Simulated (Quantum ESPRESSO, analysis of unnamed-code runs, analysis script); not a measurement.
Entries from a set of simulations; values are calculated unless marked as measured.

### V_F in KMgF3 (Pm-3m): levels at two cutoffs (Quantum ESPRESSO)

The cell holds 59 atoms: 12 K, 12 Mg and 35 F. Cell: a = 8.887 Å, b = 11.242 Å, c = 7.949 Å, α = 90.0°, β = 90.0°, γ = 108.4°. It derives from KMgF3 (space group Pm-3m). Nearest the centre at fractional (0.500, 0.500, 0.500): Mg20 at 1.97 Å, Mg51 at 1.98 Å, F26 at 2.80 Å, F11 at 2.81 Å, F42 at 2.81 Å, F28 at 2.81 Å, F56 at 2.81 Å, F58 at 2.81 Å.

| Property | Result |
| --- | --- |
| method | Quantum ESPRESSO plane-wave DFT, PBEsol, GBRV 1.5 PBEsol potentials; relaxation of all atoms of a defect supercell (and 2 further levels or steps) |
| program | Quantum ESPRESSO 7.5 and analysis script |
| settings of one run | k points one point (1/4, 1/4, 1/4), cutoff 544.228 eV, 241 bands, valence Mg: 10.0, K: 9.0, F: 7.0 e, potential kinds Mg: us, K: us, F: us, pp set GBRV 1.5 PBEsol, ecut scale 0.9, cell from relaxed with Quantum ESPRESSO at this level in an earlier run |
| cost | 6 runs, 82 min in all on 4 MPI ranks of Arm Neoverse V1, shared host (the runs of this entry) |
| notes | The program’s warnings: SCF correction compared to forces is large and the system is metallic, specify occupations. What this leaves open: one k-point off the zone centre stands for the whole zone; periodic copies of the defect are only 7.9 Å apart; PBEsol makes the gap too small and tends to spread out bound carriers. |
| difference in the gap | 0.030 eV |
| largest difference in a level | 0.046 eV |
| largest difference in a formation energy | 0.037 eV |

The corrected levels differ by at most 0.046 eV, at (0/−1), the gaps by 0.030 eV and the formation energies by 0.037 eV. The cutoff of 27 Ry gives (+1/0) at 5.49 and (0/−1) at 6.53 eV above the valence top, in a gap of 7.17 eV (charges −1 to +1 were run).

[Hosts, paths, dates, database ids (printed as entryN), source tags and the programs' standing remarks are cut or masked in the printed files.]
